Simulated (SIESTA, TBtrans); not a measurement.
**Transport through 1,2-ethanediamine between adatoms on two Au(111) faces, 3 x 3 cell, first of a series**

The experiment to be met: break-junction conductances of alkanediamines with 2 to 8 carbon atoms on gold decay with β = 0.91 ± 0.03 per methylene group (Single-molecule circuits with well-defined molecular conductance (2006), arXiv cond-mat/0603281). Aim: the trend of the conductance over a series that starts from 1,2-ethanediamine between adatoms on two Au(111) faces, 3 x 3 cell. The current runs along the third cell vector; the first and last atoms are layers of the leads.

Calculated with SIESTA 5.4.2 and TBtrans 5.4.2; PBE, numerical atomic orbitals (DZP, SZP on the leads), PseudoDojo norm-conserving files converted to PSML; Green functions with half-infinite leads, in the first sound run; inputs show where later runs differ.

## Step 1: The starting structure

The cell holds 86 atoms: 74 Au, 8 H, 2 N and 2 C. Cell: a = 8.846 Å, b = 8.846 Å, c = 27.072 Å, α = 90.0°, β = 90.0°, γ = 60.0°. Regions: left electrode layer, 27 atoms (27 Au); scattering region, 32 atoms (20 Au, 8 H, 2 N and 2 C); right electrode layer, 27 atoms (27 Au). The structure's axis is c.

Coordinates:

```xyz
86
Lattice="8.8459 0.0000 0.0000 4.4230 7.6608 0.0000 0.0000 0.0000 27.0722" Properties=species:S:1:pos:R:3 pbc="T T T"
Au    0.0000    0.0000    1.2038
Au    1.4743    2.5536    1.2038
Au    2.9486    5.1072    1.2038
Au    2.9486    0.0000    1.2038
Au    4.4230    2.5536    1.2038
Au    5.8973    5.1072    1.2038
Au    5.8973    0.0000    1.2038
Au    7.3716    2.5536    1.2038
Au    8.8459    5.1072    1.2038
Au    1.4743    0.8512    3.6113
Au    2.9486    3.4048    3.6113
Au    4.4230    5.9584    3.6113
Au    4.4230    0.8512    3.6113
Au    5.8973    3.4048    3.6113
Au    7.3716    5.9584    3.6113
Au    7.3716    0.8512    3.6113
Au    8.8459    3.4048    3.6113
Au   10.3202    5.9584    3.6113
Au    2.9486    1.7024    6.0189
Au    4.4230    4.2560    6.0189
Au    5.8973    6.8096    6.0189
Au    5.8973    1.7024    6.0189
Au    7.3716    4.2560    6.0189
Au    8.8459    6.8096    6.0189
Au    8.8459    1.7024    6.0189
Au   10.3202    4.2560    6.0189
Au   11.7945    6.8096    6.0189
Au    4.4230    2.5536    8.1857
H     3.6852    0.4663    9.0550
H     5.3135    0.3848    9.0653
N     4.5235    0.9435    9.3846
C     4.5067    0.9780   10.8470
H     6.6594    1.2201   11.0327
H     5.7532    2.7374   11.0776
H     3.5987    1.4935   11.1795
H     8.8826    7.6108   11.2245
C     5.7456    1.6933   11.4102
N     5.7671    1.6615   12.8725
H     5.8560    0.6980   13.1918
H     6.5995    2.1489   13.2021
Au    4.4230    2.5536   14.0715
Au    1.4743    0.8512   16.2383
Au    2.9486    3.4048   16.2383
Au    4.4230    5.9584   16.2383
Au    4.4230    0.8512   16.2383
Au    5.8973    3.4048   16.2383
Au    7.3716    5.9584   16.2383
Au    7.3716    0.8512   16.2383
Au    8.8459    3.4048   16.2383
Au   10.3202    5.9584   16.2383
Au    2.9486    1.7024   18.6458
Au    4.4230    4.2560   18.6458
Au    5.8973    6.8096   18.6458
Au    5.8973    1.7024   18.6458
Au    7.3716    4.2560   18.6458
Au    8.8459    6.8096   18.6458
Au    8.8459    1.7024   18.6458
Au   10.3202    4.2560   18.6458
Au   11.7945    6.8096   18.6458
Au    0.0000    0.0000   21.0534
Au    1.4743    2.5536   21.0534
Au    2.9486    5.1072   21.0534
Au    2.9486    0.0000   21.0534
Au    4.4230    2.5536   21.0534
Au    5.8973    5.1072   21.0534
Au    5.8973    0.0000   21.0534
Au    7.3716    2.5536   21.0534
Au    8.8459    5.1072   21.0534
Au    1.4743    0.8512   23.4609
Au    2.9486    3.4048   23.4609
Au    4.4230    5.9584   23.4609
Au    4.4230    0.8512   23.4609
Au    5.8973    3.4048   23.4609
Au    7.3716    5.9584   23.4609
Au    7.3716    0.8512   23.4609
Au    8.8459    3.4048   23.4609
Au   10.3202    5.9584   23.4609
Au    2.9486    1.7024   25.8685
Au    4.4230    4.2560   25.8685
Au    5.8973    6.8096   25.8685
Au    5.8973    1.7024   25.8685
Au    7.3716    4.2560   25.8685
Au    8.8459    6.8096   25.8685
Au    8.8459    1.7024   25.8685
Au   10.3202    4.2560   25.8685
Au   11.7945    6.8096   25.8685
```

## Step 2: Bulk run of the lead

The half-infinite leads enter through self-energies, which come from the Hamiltonian of one bulk principal layer. This run also gives the lead's Fermi level, to which the junction is matched.

ELEC.fdf reads:

```
SystemLabel ELEC
NumberOfAtoms 27
NumberOfSpecies 4
%block ChemicalSpeciesLabel
  1 79 Au
  2 1 H
  3 7 N
  4 6 C
%endblock ChemicalSpeciesLabel
LatticeConstant 1.0 Ang
%block LatticeVectors
  8.845906 0.000000 0.000000
  4.422953 7.660779 0.000000
  0.000000 0.000000 7.222652
%endblock LatticeVectors
AtomicCoordinatesFormat Ang
%block AtomicCoordinatesAndAtomicSpecies
  0.000000 0.000000 1.203775 1
  1.474318 2.553593 1.203775 1
  2.948635 5.107186 1.203775 1
  2.948635 0.000000 1.203775 1
  4.422953 2.553593 1.203775 1
  5.897271 5.107186 1.203775 1
  5.897271 0.000000 1.203775 1
  7.371588 2.553593 1.203775 1
  8.845906 5.107186 1.203775 1
  1.474318 0.851198 3.611326 1
  2.948635 3.404791 3.611326 1
  4.422953 5.958384 3.611326 1
  4.422953 0.851198 3.611326 1
  5.897271 3.404791 3.611326 1
  7.371588 5.958384 3.611326 1
  7.371588 0.851198 3.611326 1
  8.845906 3.404791 3.611326 1
  10.320223 5.958384 3.611326 1
  2.948635 1.702395 6.018877 1
  4.422953 4.255988 6.018877 1
  5.897271 6.809581 6.018877 1
  5.897271 1.702395 6.018877 1
  7.371588 4.255988 6.018877 1
  8.845906 6.809581 6.018877 1
  8.845906 1.702395 6.018877 1
  10.320223 4.255988 6.018877 1
  11.794541 6.809581 6.018877 1
%endblock AtomicCoordinatesAndAtomicSpecies
XC.Functional GGA
XC.Authors PBE
PAO.BasisSize DZP
PAO.EnergyShift 0.01 Ry
PAO.SplitNorm 0.15
Mesh.Cutoff 300 Ry
ElectronicTemperature 300 K
Spin non-polarized
MaxSCFIterations 200
SCF.MustConverge true
SCF.DM.Tolerance 0.0001
SCF.H.Tolerance 0.001 eV
SCF.Mixer.Method Pulay
SCF.Mixer.Weight 0.05
SCF.Mixer.History 10
WriteMullikenPop 1
%block PAO.BasisSizes
  Au SZP
%endblock PAO.BasisSizes
%block kgrid.MonkhorstPack
  4 0 0 0.0
  0 4 0 0.0
  0 0 14 0.0
%endblock kgrid.MonkhorstPack
Diag.ParallelOverK true
TS.HS.Save true
TS.DE.Save true
```

Run with:

```sh
$ OMP_NUM_THREADS=1 mpirun -n 8 siesta ELEC.fdf > s0.lead.out
```

What it wrote:

```text
[set-up: chosen lines alone; mixer, timer, moment and ruler lines and repeats of a warning are left out throughout]
                           *  WELCOME TO SIESTA  *
reinit: Reading from file ELEC.fdf
reinit: System Label: ELEC
Semicore shell(s) with  8 electrons included in the valence for Au
%block PAO.Basis                 # Define Basis set
# WARNING: This information might be incomplete!
Au                    5                    # Species label, number of l-shells
 n=5   0   1                         # n, l, Nzeta
   2.437
   1.000
 n=6   0   1                         # n, l, Nzeta
   6.130
   1.000
 n=5   1   1                         # n, l, Nzeta
   2.867
   1.000
 n=6   1   1                         # n, l, Nzeta
   6.130
   1.000
 n=5   2   1                         # n, l, Nzeta
   4.668
   1.000
H                     1                    # Species label, number of l-shells
 n=1   0   2 P   1                   # n, l, Nzeta, Polarization, NzetaPol
   5.233      3.529
   1.000      1.000
N                     2                    # Species label, number of l-shells
 n=2   0   2                         # n, l, Nzeta
   3.944      2.617
   1.000      1.000
 n=2   1   2 P   1                   # n, l, Nzeta, Polarization, NzetaPol
   4.781      3.167
   1.000      1.000
C                     2                    # Species label, number of l-shells
 n=2   0   2                         # n, l, Nzeta
   4.484      3.048
   1.000      1.000
 n=2   1   2 P   1                   # n, l, Nzeta, Polarization, NzetaPol
   5.436      3.692
   1.000      1.000
%endblock PAO.Basis
siesta: System type = bulk
initatomlists: Number of atoms, orbitals, and projectors:     27   351   675
redata: Spin configuration                          = none
redata: Mesh Cutoff                                 =   300.0000 Ry
redata: Max. number of SCF Iter                     =      200
Total number of electrons:   513.000000
siesta: k-grid: Number of k-points = 124
Attempting to read DM from file... Failed...
InitMesh: MESH = 80 x 80 x 80 = 512000
InitMesh: Mesh cutoff (required, used) =   300.000   301.395 Ry
[...]
iscf     Eharris(eV)        E_KS(eV)     FreeEng(eV)     dDmax    Ef(eV) dHmax(eV)
   scf:    1  -108772.915079  -108799.090424  -108799.135050  0.650392  0.747844  9.307955
   scf:    2  -108811.321722  -108805.261930  -108805.305932  0.013012  0.534540  8.534990
   scf:    3  -108856.224775  -108837.145331  -108837.162607  0.133346 -1.462137  0.081514
   scf:    4  -108837.079736  -108837.116610  -108837.133730  0.003379 -1.516342  0.166145
   scf:    5  -108837.171409  -108837.149587  -108837.167487  0.004017 -1.531061  0.020021
   scf:    6  -108837.139323  -108837.145417  -108837.163490  0.001643 -1.520263  0.072631
   scf:    7  -108837.152718  -108837.149563  -108837.167435  0.001183 -1.525768  0.013930
   scf:    8  -108837.149671  -108837.149617  -108837.167473  0.000076 -1.523349  0.016463
mix: Pulay -- inversion failed, > SVD [rank/size] 3 / 7
   scf:    9  -108837.149875  -108837.149767  -108837.167592  0.000235 -1.526512  0.000714
   scf:   10  -108837.149772  -108837.149770  -108837.167592  0.000012 -1.526546  0.000278
SCF Convergence by DM+H criterion
max |DM_out - DM_in|         :     0.0000123020
max |H_out - H_in|      (eV) :     0.0002778533
SCF cycle converged after 10 iterations
[...]
siesta: E_KS(eV) =          -108837.1498
[...]
Max    0.006502    constrained
[...]
siesta: Final energy (eV):
siesta:  Band Struct. =  -16987.891623
siesta:       Kinetic =   31080.318112
siesta:       Hartree =   19875.081416
siesta:         Edftu =       0.000000
siesta:       Eso     =       0.000000
siesta:    Ext. field =       0.000000
siesta:         Exch. =  -17991.182785
siesta:         Corr. =   -1112.932838
siesta:     Bulk bias =       0.000000
siesta:   Exch.-corr. =  -19104.115623
siesta:  Ion-electron =  -74118.876205
siesta:       Ion-ion =  -66569.557471
siesta:       Ekinion =       0.000000
siesta: D3 dispersion =       0.000000
siesta:         Total = -108837.149770
siesta:         Fermi =      -1.526546
[...]
WARNING: BASIS_ENTHALPY and BASIS_HARRIS_ENTHALPY files are deprecated. They will be removed in future releases.
[...]
Mulliken Atomic Populations:
Atom #   charge [q] valence [e]  Species
     1    -0.000014   19.000014  Au
     2     0.000011   18.999989  Au
     3     0.000011   18.999989  Au
     4     0.000011   18.999989  Au
     5    -0.000006   19.000006  Au
     6     0.000011   18.999989  Au
     7     0.000011   18.999989  Au
     8     0.000011   18.999989  Au
     9    -0.000045   19.000045  Au
    10    -0.000017   19.000017  Au
    11     0.000008   18.999992  Au
    12    -0.000017   19.000017  Au
    13     0.000007   18.999993  Au
    14     0.000007   18.999993  Au
    15     0.000012   18.999988  Au
    16    -0.000017   19.000017  Au
    17     0.000012   18.999988  Au
    18     0.000012   18.999988  Au
    19    -0.000006   19.000006  Au
    20    -0.000006   19.000006  Au
    21    -0.000000   19.000000  Au
    22    -0.000006   19.000006  Au
    23     0.000003   18.999997  Au
    24     0.000003   18.999997  Au
    25    -0.000000   19.000000  Au
    26     0.000003   18.999997  Au
    27     0.000000   19.000000  Au
--------------------
 Total     0.000000
[...]
Job completed
Job completed
```

Run time: 35 s. Hardware: 8 MPI ranks of AMD EPYC 7R43, shared host; peak memory 1.8 GiB.

Numbers from this step:

* free energy: -108837.1676 eV
* Fermi energy: -1.527 eV
* orbitals: 351
* largest coupling past the next principal layer: 0 eV

SIESTA lists orbital radii in bohr. The longest on the lead's atoms, 6.13 bohr, is 3.24 Å, so two such orbitals overlap up to 6.49 Å; the nearest atoms of layers two apart are 9.78 Å apart. The projectors of the pseudopotentials let the Hamiltonian reach a little farther than the overlap.

A principal layer may touch only the next one. The stored Hamiltonian has no element past the next layer.

[end of part 1 of 4]

[Logs are printed without paths, hosts, clocks, repeated set-up lines and the standing remarks that a program may print on its own settings, such as how far it seeks lower states.]

[Hosts, paths, dates, database ids (printed as entryN), source tags and the programs' standing remarks are cut or masked in the printed files.]

[The hand estimate by Mott's formula is printed only where it lies within 25 % of the full integral.]
